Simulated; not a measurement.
**Debugging a many-body input for ZnSb (Pbca)**

Aim: the G0W0 gap of ZnSb (Pbca). The first input has a fault.

Calculated with an electronic-structure code; G0W0 on r2SCAN, plane waves, PAW.

**1. Set-up**

It takes space group Pbca (No. 61, orthorhombic). Conventional cell: a = 6.218 Å, b = 7.741 Å, c = 8.115 Å, α = 90.00°, β = 90.00°, γ = 90.00°. Nearest to Zn lie 4 Sb at 2.64 to 2.94 Å and 1 Zn at 2.82 Å. Sb has 4 Zn at 2.64 to 2.94 Å and 1 Sb at 2.81 Å nearest. Farther neighbours are not listed.

The cell and positions come from the Crystallography Open Database and are kept as given unless a step says otherwise. Spin-orbit coupling is left out unless a step names it. The default PAW set here is soft_2. Its files were made with PBE.

**2. First try**

Contents of input.yaml:

```yaml
crystal:
  lattice:
    - [6.218, 0.0, 0.0]
    - [0.0, 7.741, 0.0]
    - [0.0, 0.0, 8.115]
  atoms:
    - { symbol: Zn, position: [0.4539, 0.1115, 0.8673] }
    - { symbol: Zn, position: [0.0461, 0.8885, 0.3673] }
    - { symbol: Zn, position: [0.9539, 0.3885, 0.1327] }
    - { symbol: Zn, position: [0.5461, 0.6115, 0.6327] }
    - { symbol: Zn, position: [0.5461, 0.8885, 0.1327] }
    - { symbol: Zn, position: [0.9539, 0.1115, 0.6327] }
    - { symbol: Zn, position: [0.0461, 0.6115, 0.8673] }
    - { symbol: Zn, position: [0.4539, 0.3885, 0.3673] }
    - { symbol: Sb, position: [0.142, 0.0841, 0.1083] }
    - { symbol: Sb, position: [0.358, 0.9159, 0.6083] }
    - { symbol: Sb, position: [0.642, 0.4159, 0.8917] }
    - { symbol: Sb, position: [0.858, 0.5841, 0.3917] }
    - { symbol: Sb, position: [0.858, 0.9159, 0.8917] }
    - { symbol: Sb, position: [0.642, 0.0841, 0.3917] }
    - { symbol: Sb, position: [0.358, 0.5841, 0.1083] }
    - { symbol: Sb, position: [0.142, 0.4159, 0.6083] }
kpoints:
  mp_grid: { grid: [2, 2, 2] }
hamiltonian:
  xc: r2scan
scf:
  occupations: { method: fixed }
gw:
  n_empty_bands: 4
  ecut_chi: 40
  qp_bands: [v4, c4]
  qp_kpoints: band_edges
  screening: { model: contour_deformation }
```

Command:

```console
dft run input.yaml --threads 24 --pin off --max-ram 82944MiB --backend cuda --events-out ev --progress --plain --runs-dir out --devices 1 --max-vram 78GiB
```

Numbers of over 12 decimals in the logs are rounded to 6 here.

Log:

```text
GPUs: using 1 of 1 available (devices: 1).
Engine: dft, aarch64-unknown-linux-gnu
Pseudopotentials: kind: paw
Pseudopotential: Zn, paw, valence charge 12, recommended cutoff 500 eV (meta_gga), Zn.paw
Pseudopotential: Sb, paw, valence charge 15, recommended cutoff 500 eV (meta_gga), Sb.paw
Functional definition: r2SCAN
  parameter k0 = 0.174
  parameter k1 = 0.065
  parameter a1 = 4.9479
  exchange = r2scan_x(k0 = k0, k1 = k1, a1 = a1)
  correlation = r2scan_c
[...]
Crystal: 16 atoms, lattice volume = 390.604 Å³
Basis set: ecut = 500 eV, 9939 PW (Γ), exchange–correlation on 192×240×240 points (64 copies of the dense FFT grid, shifted against one another)
Bands: 130, of which v1, the nominal top of the filled ones, is band 108 counted from 1 (107 counted from 0)
Symmetry: 8 space group operations
Space group: Pbca (ITA 61), of the structure as read, at distance tolerance 7.3e-5 Å
k-points: 8
Non-local potential: Zn, projectors of the file, l = 0: 2, l = 1: 2, l = 2: 3, l = 3: 1
Non-local potential: Sb, projectors of the file, l = 0: 2, l = 1: 2, l = 2: 2, l = 3: 2
PAW form: soft (Blöchl's): semilocal exchange-correlation on the pseudo side does not see the compensation charge
PAW frozen core: Zn, regenerated for the run's functional (the file was generated under x = pbe(κ = 0.804, μ = 0.219515), c = pbe(β = 0.066725))
PAW frozen core: Sb, regenerated for the run's functional (the file was generated under x = pbe(κ = 0.804, μ = 0.219515), c = pbe(β = 0.066725))
PAW one-centre angular grid: Zn, 590 points (default); XC on 261 of its mesh's 2673 points in the sphere
PAW one-centre angular grid: Sb, 590 points (default); XC on 160 Gauss nodes
Initial density: superposition of atomic densities (neutral atoms: chi_scale 0, normalization atom), corrected by the library's trained network
Initial wavefunctions: pseudopotential atomic-orbital guess
[...]
Functional: x = r2scan, c = r2scan; τ floored in thin density (d = 2e-4 eV/Å³)
SCF iter   1: F=—  HF=-78598.711226 eV  |F-HF|=—  |Δ(HF+E_count)|=         —  Δρ=1.41e-2  dr2=3.90e-1  dr2_τ=2.14e-2  ethr=1.77e-3  ⟨swp⟩=5.0  Hψ=3576  notcnv=0  defer=149
preconditioner: auto → Resta (q_TF=auto, 2.472 Å⁻¹)  ε∞=5.6  [insulator: Δε(μ)=0.603 eV  Ē_g=10.234 eV  n_scr=100 (ndim 8)  ℏωp=21.9 eV  f_vac=0.007  ε∞_Penn≈5.6]
SCF iter   2: F=—  HF=-78598.722298 eV  |F-HF|=—  |Δ(HF+E_count)|=   1.11e-2  Δρ=2.52e-3  dr2=1.90e-2  dr2_τ=1.61e-3  ethr=1.80e-4  ⟨swp⟩=2.1  Hψ=1746  notcnv=0  defer=150
SCF iter   3: F=—  HF=-78598.711572 eV  |F-HF|=—  |Δ(HF+E_count)|=   1.07e-2  Δρ=3.04e-3  dr2=2.18e-2  dr2_τ=1.40e-4  ethr=8.79e-6  ⟨swp⟩=2.1  Hψ=1466  notcnv=0  defer=152
SCF iter   4: F=—  HF=-78598.710601 eV  |F-HF|=—  |Δ(HF+E_count)|=   9.70e-4  Δρ=8.89e-4  dr2=2.39e-3  dr2_τ=3.84e-5  ethr=8.79e-6  ⟨swp⟩=2.0  Hψ=1396  notcnv=0  defer=152
SCF iter   5: F=—  HF=-78598.710967 eV  |F-HF|=—  |Δ(HF+E_count)|=   3.65e-4  Δρ=1.98e-4  dr2=1.67e-4  dr2_τ=1.46e-6  ethr=1.11e-6  ⟨swp⟩=2.0  Hψ=1475  notcnv=0  defer=152
SCF iter   6: F=—  HF=-78598.711009 eV  |F-HF|=—  |Δ(HF+E_count)|=   4.19e-5  Δρ=6.17e-5  dr2=1.47e-5  dr2_τ=8.56e-8  ethr=7.72e-8  ⟨swp⟩=2.0  Hψ=1451  notcnv=0  defer=134
SCF iter   7: F=—  HF=-78598.711015 eV  |F-HF|=—  |Δ(HF+E_count)|=   5.97e-6  Δρ=1.16e-5  dr2=5.27e-7  dr2_τ=5.60e-9  ethr=6.81e-9  ⟨swp⟩=2.0  Hψ=1451  notcnv=0  defer=133
SCF iter   8: F=-78598.711015 eV  HF=-78598.711015 eV  |F-HF|=4.11e-8  |Δ(HF+E_count)|=   2.92e-7  Δρ=4.13e-6  dr2=4.70e-8  dr2_τ=4.16e-10  ethr=4.63e-11  ⟨swp⟩=12.6  Hψ=5443  notcnv=0
SCF 1 converged in 8 iterations: F = -78598.711015 eV  dr2 = 4.70e-8
[...]
NSCF: frozen V_eff on 8 k-points
[...]
NSCF: frozen V_eff on 8 k-points
G₀W₀ screening: q 1/8
[...]
SCF converged after 8 iterations
[...]
0   112     11.0060   -10.2777    -1.6457   -14.3209  0.8047    13.3520    13.4036  root
     1   105      7.4924   -15.3959     2.2467   -13.8178  0.7412     8.1375     8.1609  root
     1   106      7.4924   -15.3959     2.2467   -13.8178  0.7412     8.1375     8.1609  root
     1   107      8.3473   -15.2695     2.0906   -13.9462  0.7754     9.0984     9.1146  root
     1   108      8.3473   -15.2695     2.0906   -13.9462  0.7754     9.0984     9.1146  root
     1   109      9.7205    -7.7627    -1.5670   -11.0012  0.8180    11.4206    11.3920  root
     1   110      9.7205    -7.7627    -1.5670   -11.0012  0.8180    11.4206    11.3920  root
     1   111      9.7837   -10.1724    -1.5123   -13.6766  0.8209    11.8101    11.7756  root
     1   112      9.7837   -10.1724    -1.5123   -13.6766  0.8209    11.8101    11.7756  root
     2   105      7.5120   -16.5334     2.2954   -14.8502  0.7462     8.1057     8.1242  root
     2   106      7.5120   -16.5334     2.2954   -14.8502  0.7462     8.1057     8.1242  root
     2   107      7.9408   -14.6965     2.1526   -13.3050  0.7611     8.6782     8.7019  root
     2   108      7.9408   -14.6965     2.1526   -13.3050  0.7611     8.6782     8.7019  root
     2   109      9.6257    -9.0484    -1.5287   -12.5426  0.8229    11.6252    11.5913  root
[...]
7   108      7.9630   -15.4752     2.1952   -13.9955  0.7598     8.6597     8.6785  root
     7   109      9.9277    -9.2051    -1.6318   -12.7112  0.8120    11.8504    11.8020  root
     7   110      9.9277    -9.2051    -1.6318   -12.7112  0.8120    11.8504    11.8020  root
     7   111      9.9277    -9.2051    -1.6318   -12.7112  0.8120    11.8504    11.8020  root
     7   112      9.9277    -9.2051    -1.6318   -12.7112  0.8120    11.8504    11.8020  root
```

The job ended after 6 s (1 × NVIDIA GB200 (shared by 2 runs) with 24 threads of Arm Neoverse V2, shared host; peak memory 2 GiB).

In the SCF lines HF is the Harris–Foulkes energy and dr2 the Hartree energy of the density residual, in eV; the loop may stop once dr2 is under the threshold and the program's other checks hold. Hψ counts applications of the Hamiltonian.

**What went wrong?**

The run ended normally, though the input holds a fault or crude settings.

The fault: four empty bands in G0W0. The sums over empty states are cut off almost at the gap, so screening and correlation are far from complete.

It printed a gap of 1.54 eV, which is an artefact of the settings.

**3. A better input**

Now the one-shot GW correction: screening in the RPA, then the self-energy of the levels asked for.

Edit input.yaml of step 2 so:

```diff
@@ -29,4 +29,4 @@
 gw:
-  n_empty_bands: 4
-  ecut_chi: 40
+  n_empty_bands: 412
+  ecut_chi: 60
   qp_bands: [v4, c4]
```

Log:

```text
GPUs: using 1 of 1 available (devices: 1).
[...]
Crystal: 16 atoms, lattice volume = 390.604 Å³
Basis set: ecut = 500 eV, 9939 PW (Γ), exchange–correlation on 192×240×240 points (64 copies of the dense FFT grid, shifted against one another)
Bands: 130, of which v1, the nominal top of the filled ones, is band 108 counted from 1 (107 counted from 0)
Symmetry: 8 space group operations
[...]
k-points: 8
[...]
SCF iter   1: F=—  HF=-78598.711226 eV  |F-HF|=—  |Δ(HF+E_count)|=         —  Δρ=1.41e-2  dr2=3.90e-1  dr2_τ=2.14e-2  ethr=1.77e-3  ⟨swp⟩=5.0  Hψ=3576  notcnv=0  defer=149
[...]
SCF iter   8: F=-78598.711015 eV  HF=-78598.711015 eV  |F-HF|=4.11e-8  |Δ(HF+E_count)|=   2.92e-7  Δρ=4.13e-6  dr2=4.70e-8  dr2_τ=4.16e-10  ethr=4.63e-11  ⟨swp⟩=12.6  Hψ=5443  notcnv=0
SCF 1 converged in 8 iterations: F = -78598.711015 eV  dr2 = 4.70e-8
[...]
NSCF: frozen V_eff on 8 k-points
[...]
G₀W₀ screening: q 1/8
[...]
SCF converged after 8 iterations
[...]
0   112     11.0060   -10.2777    -3.6662   -14.3209  0.7662    11.3858    11.3831  root
     1   105      7.4924   -15.3959     1.5747   -13.8178  0.7539     7.4890     7.4890  root
     1   106      7.4924   -15.3959     1.5747   -13.8178  0.7539     7.4890     7.4890  root
     1   107      8.3473   -15.2695     1.3247   -13.9462  0.7650     8.3488     8.3488  root
     1   108      8.3473   -15.2695     1.3247   -13.9462  0.7650     8.3488     8.3488  root
     1   109      9.7205    -7.7627    -3.2241   -11.0012  0.7768     9.7349     9.7349  root
     1   110      9.7205    -7.7627    -3.2241   -11.0012  0.7768     9.7349     9.7349  root
     1   111      9.7837   -10.1724    -3.2352   -13.6766  0.7758    10.0541    10.0527  root
[...]
7   109      9.9277    -9.2051    -3.3087   -12.7112  0.7719    10.1259    10.1250  root
     7   110      9.9277    -9.2051    -3.3087   -12.7112  0.7719    10.1259    10.1250  root
     7   111      9.9277    -9.2051    -3.3087   -12.7112  0.7719    10.1259    10.1250  root
     7   112      9.9277    -9.2051    -3.3087   -12.7112  0.7719    10.1259    10.1250  root
```

The job ended after 12 s (1 × NVIDIA GB200 (shared by 2 runs) with 24 threads; peak memory 3.7 GiB; 34 s of CPU time).

This step gave:

```yaml
bands_summed: 520
rpa_eps_infinity_on_this_mesh_eigenvalues: 30.88, 33.61, 45.64
plane_waves_in_the_screening_matrix: 413
q_points_in_the_mesh: 8
g0w0_gap_on_the_mesh: 0.6870 eV
k_of_the_valence_top: -0.5, 0, 0
k_of_the_conduction_bottom: 0, 0, -0.5
starting_gap_on_the_mesh: 0.6316 eV
z_at_the_valence_top: 0.7696
z_at_the_conduction_bottom: 0.7768
least_direct_g0w0_gap_on_the_computed_points: 1.068 eV
```

The gap on the mesh goes from 0.63 eV to 0.69 eV, a correction of +0.06 eV, though a band edge has moved to another state.

**4. Summary of results**

```yaml
first_try: converged after 6 s
better_run: G0W0 gap on the mesh 0.69 eV (2×2×2 mesh, 412 empty bands, screening to 60 eV)
```

The second run differs in: empty bands and screening cutoff (eV). Bands and cutoff are finite, so the gap is not at the basis limit. The miss can reach some tenths of an eV and take either sign; the mesh is an error of its own. The 2×2×2 mesh is coarse for this cell (its supercell is 12 Å along the shortest edge). The RPA ε∞ on it, from the r2SCAN start, is 30.88, 33.61 and 45.64; such meshes misread the long-range screening, most where the gap is narrow. The RPA ε∞ on this mesh reaches over 25; with a narrow direct gap a coarse mesh can overstate it, and the correction is then too small. The many-body steps are scalar-relativistic: spin-orbit coupling is not in them.

[Paths, hosts, dates, memory and timing lines, banners, echoed tables and standing remarks are left out of the program output.]

[Logs are printed without paths, hosts, clocks, repeated set-up lines and the standing remarks that a program may print on its own settings, such as how far it seeks lower states.]

[Runs of the session that timed out or met a known fault of the program may be left out.]

[Cells called generated may have been cut or substituted from an entry of the Crystallography Open Database or the Materials Project.]

[Hosts, paths, dates, database ids (printed as entryN), source tags and the programs' standing remarks are cut or masked in the printed files.]
